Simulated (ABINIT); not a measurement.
# Phonons of CsH (Fm-3m) against volume, part 5 of 5

Wanted: mode Grüneisen parameters of CsH (Fm-3m).

ABINIT 10.8.3; DFT LDA, scalar-relativistic, plane waves, PseudoDojo norm-conserving pseudopotentials.

So far. Step 9 (Dispersion): All branches are real along the path. Step 10 (Sums over the zone): At 300 K the heat capacity has reached 78 % of the Dulong-Petit value.

The database entry behind the starting cell differs from later determinations by our own check (0.1 to 0.3 % short, probably kX units), so it need not match the best structure at ambient conditions.

## Step 19: Interpolated phonon bands, volume × 1.02

anaddb transforms the dynamical matrices to force constants, with the dipole-dipole part treated apart, and back along the path; points of the mesh come back as solved, but for the sum rule and, in polar crystals, the LO-TO term at Γ; the rest is interpolation.

The input, anaddb.abi:

```
ddb_filepath "all_DDB"
output_file "anaddb.abo"
outdata_prefix "anaddb"
ifcflag 1
ngqpt 2 2 2
nqshft 1
q1shft 0.0 0.0 0.0
asr 1
chneut 1
dipdip 1
dipquad 0
quadquad 0
enunit 0
eivec 0
nph1l 62
qph1l 
    0.0 5.0d-06 5.0d-06 1.0
    0.0 0.05 0.05 1.0
    0.0 0.1 0.1 1.0
    0.0 0.15 0.15 1.0
    0.0 0.2 0.2 1.0
    0.0 0.25 0.25 1.0
    0.0 0.3 0.3 1.0
    0.0 0.35 0.35 1.0
    0.0 0.4 0.4 1.0
    0.0 0.45 0.45 1.0
    0.0 0.5 0.5 1.0
    0.0 0.5125 0.4875 1.0
    0.0 0.525 0.475 1.0
    0.0 0.5375 0.4625 1.0
    0.0 0.55 0.45 1.0
    0.0 0.5625 0.4375 1.0
    0.0 0.575 0.425 1.0
    0.0 0.5875 0.4125 1.0
    0.0 0.6 0.4 1.0
    0.0 0.6125 0.3875 1.0
    0.0 0.625 0.375 1.0
    -0.375 0.375 0.0 1.0
    -0.3375 0.3375 0.0 1.0
    -0.3 0.3 0.0 1.0
    -0.2625 0.2625 0.0 1.0
    -0.225 0.225 0.0 1.0
    -0.1875 0.1875 0.0 1.0
    -0.15 0.15 0.0 1.0
    -0.1125 0.1125 0.0 1.0
    -0.075 0.075 0.0 1.0
    -0.0375 0.0375 0.0 1.0
    0.0 5.0d-06 0.0 1.0
    0.0 0.05 0.0 1.0
    0.0 0.1 0.0 1.0
    0.0 0.15 0.0 1.0
    0.0 0.2 0.0 1.0
    0.0 0.25 0.0 1.0
    0.0 0.3 0.0 1.0
    0.0 0.35 0.0 1.0
    0.0 0.4 0.0 1.0
    0.0 0.45 0.0 1.0
    0.0 0.5 0.0 1.0
    -0.025 0.5 0.025 1.0
    -0.05 0.5 0.05 1.0
    -0.075 0.5 0.075 1.0
    -0.1 0.5 0.1 1.0
    -0.125 0.5 0.125 1.0
    -0.15 0.5 0.15 1.0
    -0.175 0.5 0.175 1.0
    -0.2 0.5 0.2 1.0
    -0.225 0.5 0.225 1.0
    -0.25 0.5 0.25 1.0
    -0.225 0.5 0.275 1.0
    -0.2 0.5 0.3 1.0
    -0.175 0.5 0.325 1.0
    -0.15 0.5 0.35 1.0
    -0.125 0.5 0.375 1.0
    -0.1 0.5 0.4 1.0
    -0.075 0.5 0.425 1.0
    -0.05 0.5 0.45 1.0
    -0.025 0.5 0.475 1.0
    0.0 0.5 0.5 1.0
```

The input, mrgddb.in:

```
all_DDB
merged
3
dfpt_gammao_DS2_DDB
dfpt_qo_DS1_DDB
dfpt_qo_DS2_DDB
```

Started as:

```sh
mrgddb < mrgddb.in > mrgddb.log
OMP_NUM_THREADS=1 anaddb anaddb.abi > anaddb.log
```

anaddb.abo, the main output file:

```text
[banners, grids, parts of the stress and lines that vanish by symmetry left out]
-outvars_anaddb: echo values of input variables ----------------------

 Flags :
[...]
Dielectric Tensor and Effective Charges
[...]
Effective charge tensors after
[...]
Phonon wavevector (reduced coordinates) :  0.00000  0.00001  0.00001
 Phonon energies in Hartree :
[...]
Phonon frequencies in cm-1    :
-  0.000000E+00  0.000000E+00  0.000000E+00  4.372912E+02  4.372912E+02
-  7.116792E+02
[...]
Phonon wavevector (reduced coordinates) :  0.00000  0.05000  0.05000
 Phonon energies in Hartree :
[...]
Phonon frequencies in cm-1    :
-  6.819622E+00  6.819622E+00  1.458417E+01  4.425828E+02  4.425828E+02
-  7.104521E+02
[...]
Phonon wavevector (reduced coordinates) :  0.00000  0.10000  0.10000
 Phonon energies in Hartree :
[...]
Phonon frequencies in cm-1    :
-  1.291509E+01  1.291509E+01  2.812244E+01  4.562958E+02  4.562958E+02
-  7.060135E+02
[...]
Phonon energies in Hartree :
[...]
Phonon frequencies in cm-1    :
-  4.049797E+01  4.247084E+01  6.146171E+01  5.366013E+02  5.456053E+02
-  6.935788E+02
  Phonon wavevector (reduced coordinates) : -0.10000  0.50000  0.10000
 Phonon energies in Hartree :
[...]
Phonon frequencies in cm-1    :
-  4.054398E+01  4.353966E+01  5.997006E+01  5.278416E+02  5.421658E+02
-  6.703906E+02
  Phonon wavevector (reduced coordinates) : -0.12500  0.50000  0.12500
 Phonon energies in Hartree :
[...]
Phonon frequencies in cm-1    :
-  4.074750E+01  4.453684E+01  5.812190E+01  5.187111E+02  5.379509E+02
-  6.434342E+02
  Phonon wavevector (reduced coordinates) : -0.15000  0.50000  0.15000
 Phonon energies in Hartree :
[...]
Phonon frequencies in cm-1    :
[...]
Phonon wavevector (reduced coordinates) : -0.02500  0.50000  0.47500
 Phonon energies in Hartree :
[...]
Phonon frequencies in cm-1    :
-  2.940352E+01  2.977609E+01  5.796942E+01  4.596104E+02  4.598223E+02
-  5.092808E+02
  Phonon wavevector (reduced coordinates) :  0.00000  0.50000  0.50000
 Phonon energies in Hartree :
[...]
Phonon frequencies in cm-1    :
-  2.907824E+01  2.907824E+01  5.810835E+01  4.582696E+02  4.582696E+02
-  5.086881E+02
-
```

Elapsed: 0.62 s, on 1 thread of Arm Neoverse V1, shared host.

Anaddb, dipole-dipole term. Phonon branches along the path, in cm⁻¹:

```csv
point,branch 1,branch 2,branch 3,branch 4,branch 5,branch 6
Γ,0,0,0,437,437,712
halfway,25,25,56,495,495,654
X,29,29,58,458,458,509
halfway,32,37,56,466,484,516
U,37,49,52,486,532,546
jump to K,37,49,52,486,532,546
halfway,30,38,52,496,527,695
Γ,0,0,0,437,437,712
halfway,32,32,45,497,497,719
L,41,41,63,550,550,726
halfway,41,44,58,519,538,643
W,46,46,47,518,522,522
halfway,36,40,55,486,489,520
X,29,29,58,458,458,509
```

The phonon branches as a text plot (rows in cm⁻¹):

```
    711 |****                    *******************
    681 |    **                **                   **
    651 |      *             **                       *
    620 |       *           *                          *
    590 |        *         *                            *
    560 |         **      * ***                 *****
    530 |           *  *****   **             **   ************
    499 |    *****   ** * ********          **         ***  ** **
    469 |  **     ********       ****     **                  ***
    439 |**                         ******
    409 |
    378 |
    348 |
    318 |
    288 |
    257 |
    227 |
    197 |
    166 |
    136 |
    106 |
     76 |        ***                            *****
     45 |   *****   ****************       **********************
     15 |**************         ************                    *
         Γ           X  U|K            Γ         L        W     X
```

## Step 20: Density of states, volume × 1.02

Sums over the zone need many more wavevectors than were solved, so the interpolation is sampled on a dense mesh.

The input, anaddb.abi:

```
ddb_filepath "all_DDB"
output_file "anaddb.abo"
outdata_prefix "anaddb"
ifcflag 1
ngqpt 2 2 2
nqshft 1
q1shft 0.0 0.0 0.0
asr 1
chneut 1
dipdip 1
dipquad 0
quadquad 0
prtdos 2
ng2qpt 13 13 13
dosdeltae 4.5563e-06
ntemper 11
temperinc 100.0
tempermin 0.0
```

Started as:

```sh
OMP_NUM_THREADS=1 anaddb anaddb.abi > anaddb.log
```

anaddb.abo, the main output file:

```text
[banners, grids, parts of the stress and lines that vanish by symmetry left out]
-outvars_anaddb: echo values of input variables ----------------------

 Flags :
[...]
Phonon DOS information :
[...]
Dielectric Tensor and Effective Charges
[...]
Effective charge tensors after
[...]
-Debye temperature from DOS:     0.1520163885E+03 (K)

-
```

It took 1.6 s on 1 thread.

Read from the output:

```
zero-point energy per atom   : 55.51 meV
heat capacity at 300 K       : 19.59 J/(mol atoms K)
vibrational entropy at 300 K : 36.05 J/(mol atoms K)
```

The phonon density of states has structure finer than the step of the table below, so its rows give means over 20 cm⁻¹, whole bins alone (the curve runs from -30 to 755 cm⁻¹). Peaks (cm⁻¹: height): 40.0: 0.156, 55.0: 0.0935, 505.0: 0.0431.

Tetrahedra. Phonon density of states against wavenumber; means over each step:

```csv
wavenumber (cm⁻¹),phonon density of states (1/cm⁻¹/cell)
-20,0
0,1.7e-4
20,0.0151
40,0.0904
60,0.0435
80,0
100,0
120,0
140,0
160,0
180,0
200,0
220,0
240,0
260,0
280,0
300,0
320,0
340,0
360,0
380,0
400,0
420,0
440,3.3e-4
460,0.00289
480,0.0124
500,0.0349
520,0.0289
540,0.0252
560,0.00380
580,0.00395
600,0.00423
620,0.00461
640,0.00498
660,0.00562
680,0.00640
700,0.00858
720,0.00312
740,0
```

## Step 21: Grüneisen parameters

The slope of each frequency against volume measures the anharmonicity that drives thermal expansion.

Worked out from the results:

```yaml
bulk_modulus: 11.9 GPa
mean_grueneisen_parameter_on_the_path: 0.55
```

Phonon branches along the path, in cm⁻¹:

```csv
point,branch 1,branch 2,branch 3,branch 4,branch 5,branch 6
Γ,0,0,0,452,452,724
halfway,24,24,57,510,510,666
X,27,27,57,472,472,519
halfway,31,36,56,480,498,527
U,37,49,51,500,545,559
jump to K,37,49,51,500,545,559
halfway,30,40,53,512,543,708
Γ,0,0,0,452,452,724
halfway,33,33,46,513,513,732
L,42,42,64,567,567,740
halfway,42,45,58,535,553,656
W,45,45,48,532,534,534
halfway,34,40,54,500,503,531
X,27,27,57,472,472,519
```

The same for V x 0.98:

```csv
point,branch 1,branch 2,branch 3,branch 4,branch 5,branch 6
Γ,0,0,0,467,467,736
X,25,25,56,486,486,530
U,37,49,50,516,558,572
K,37,49,50,516,558,572
Γ,0,0,0,467,467,736
L,43,43,65,585,585,753
W,44,44,49,547,548,548
X,25,25,56,486,486,530
```

The same for V x 1.02:

```csv
point,branch 1,branch 2,branch 3,branch 4,branch 5,branch 6
Γ,0,0,0,437,437,712
X,29,29,58,458,458,509
U,37,49,52,486,532,546
K,37,49,52,486,532,546
Γ,0,0,0,437,437,712
L,41,41,63,550,550,726
W,46,46,47,518,522,522
X,29,29,58,458,458,509
```

The first set of phonon branches as a text plot (rows in cm⁻¹):

```
    738 |**                       ******************
    706 |  ****                ***                  *
    675 |      *             **                      *
    643 |       *           *                         *
    612 |                  *                           **
    581 |        *                               **
    549 |         **     ********             ***  ***********
    518 |    ****   *****  *******          **         **********
    487 |  **    **********      ****     **                  ***
    455 |**                         ******
    424 |
    392 |
    361 |
    330 |
    298 |
    267 |
    235 |
    204 |
    173 |
    141 |
    110 |
     78 |                                       ****
     47 |   ************************       **********************
     16 |***************        ************                   **
         Γ           X  U|K            Γ         L        W     X
```

Mode Grueneisen parameter, branches matched by rank; where a mode lies under 8 cm⁻¹ (as the acoustic ones at Γ) the value of the nearest point is drawn. Mode grüneisen parameters along the path, in :

```csv
point,branch 1,branch 2,branch 3,branch 4,branch 5,branch 6
Γ,-0.59,-0.59,1.66,1.66,1.66,0.84
halfway,-1.13,-1.13,1.22,1.50,1.50,0.92
X,-3.40,-3.40,-0.92,1.44,1.44,1.01
halfway,-1.80,-1.11,-0.95,1.46,1.36,1.05
U,0.00,0.20,-0.94,1.50,1.16,1.19
jump to K,0.00,0.20,-0.94,1.50,1.16,1.19
halfway,-0.76,1.58,0.90,1.61,1.44,0.92
Γ,-0.54,1.79,1.11,1.66,1.66,0.84
halfway,1.44,1.44,0.54,1.59,1.59,0.87
L,1.44,1.44,0.51,1.54,1.54,0.91
halfway,0.90,0.33,0.34,1.51,1.38,0.99
W,-1.22,-1.22,1.10,1.34,1.23,1.23
halfway,-2.05,0.19,-0.98,1.37,1.38,1.09
X,-3.40,-3.40,-0.92,1.44,1.44,1.01
```

The mode Grüneisen parameters as a text plot (rows in , shown from -3.3 to 1.7 only):

```
   1.61 |******            ****************************
   1.40 |    **************  *****      *************************
   1.19 |      *        *****        ***           ***  ******
   0.98 |   ************    *********        ***********      ***
   0.77 |***                ****  ***********        *      *
   0.56 |        *         *            ***********    * *   *
   0.35 |                                          ******
   0.14 |                **                             *  *
  -0.07 |         **      *                            *
  -0.28 |                *                                 *
  -0.49 |***            *           ****                **    *
  -0.70 |   *       *       *   ****
  -0.91 |    **      ******* ***                             ****
  -1.12 |      *       *                                 ** *
  -1.33 |                                                  *
  -1.54 |       *                                           *
  -1.75 |              *                                     *
  -1.96 |                                                      *
  -2.17 |        *
  -2.38 |                                                     *
  -2.59 |         **
  -2.80 |             *
  -3.01 |           * *                                        **
  -3.22 |                                                       *
         Γ           X  U|K            Γ         L        W     X
```

The mean parameter on the path is 0.55, and some modes have negative values.

## Step 22: Outcome

```yaml
space_group_after_relaxation: Fm-3m
volume_per_atom: 28.3 Å³
highest_optical_zone_centre_mode_no_lo_to_term: 452.2 cm⁻¹
highest_mode_moved_by_the_lo_to_term: 723.6 cm⁻¹
mean_high_frequency_dielectric_constant: 3.64
largest_born_charge_in_size_third_of_the_trace: 1.16 e
mean_static_dielectric_constant: 9.33
q_mesh: 2×2×2
lowest_mode_on_the_q_mesh_acoustic_ones_at_the_zone_centre_apart: 27.4 cm⁻¹
zero_point_energy_per_atom: 56.8 meV
heat_capacity_at_300_k: 19.4 J/(mol atoms K)
vibrational_entropy_at_300_k: 35.8 J/(mol atoms K)
bulk_modulus: 11.9 GPa
mean_grueneisen_parameter_on_the_path: 0.55
imaginary_modes_on_the_q_mesh: none
```

The mean mode Grüneisen parameter of CsH (Fm-3m) on the path is 0.55. CsH (Fm-3m) is dynamically stable on the 2×2×2 mesh; its spectrum reaches 740 cm⁻¹. At the LDA level the optical modes of CsH (Fm-3m) at the zone centre (no LO-TO term) lie at 452 cm⁻¹. The mean Grüneisen parameter on the path is 0.55. Along the directions run, the highest mode that the macroscopic field moves lies at 724 cm⁻¹. Lattice motion raises the mean dielectric constant from 3.644 to 9.330. The Lyddane-Sachs-Teller relation holds: (ωLO/ωTO)² is 2.56 and ε₀/ε∞ is 2.56. These are harmonic frequencies at zero temperature: anharmonic shifts and linewidths and thermal expansion are left out. Spin-orbit coupling is left out, which can matter for the heavy elements here. The relaxed cell is 13 % smaller in volume than the measured one, and all results belong to that cell. The q mesh stands for a supercell only 8.6 Å across, so branches between the solved wavevectors are rough.

[Host names and launcher messages were left out of these logs when they were recorded.]

[Logs are printed without paths, hosts, clocks, repeated set-up lines and the standing remarks that a program may print on its own settings, such as how far it seeks lower states.]

[Hosts, paths, dates, database ids (printed as entryN), source tags and the programs' standing remarks are cut or masked in the printed files.]
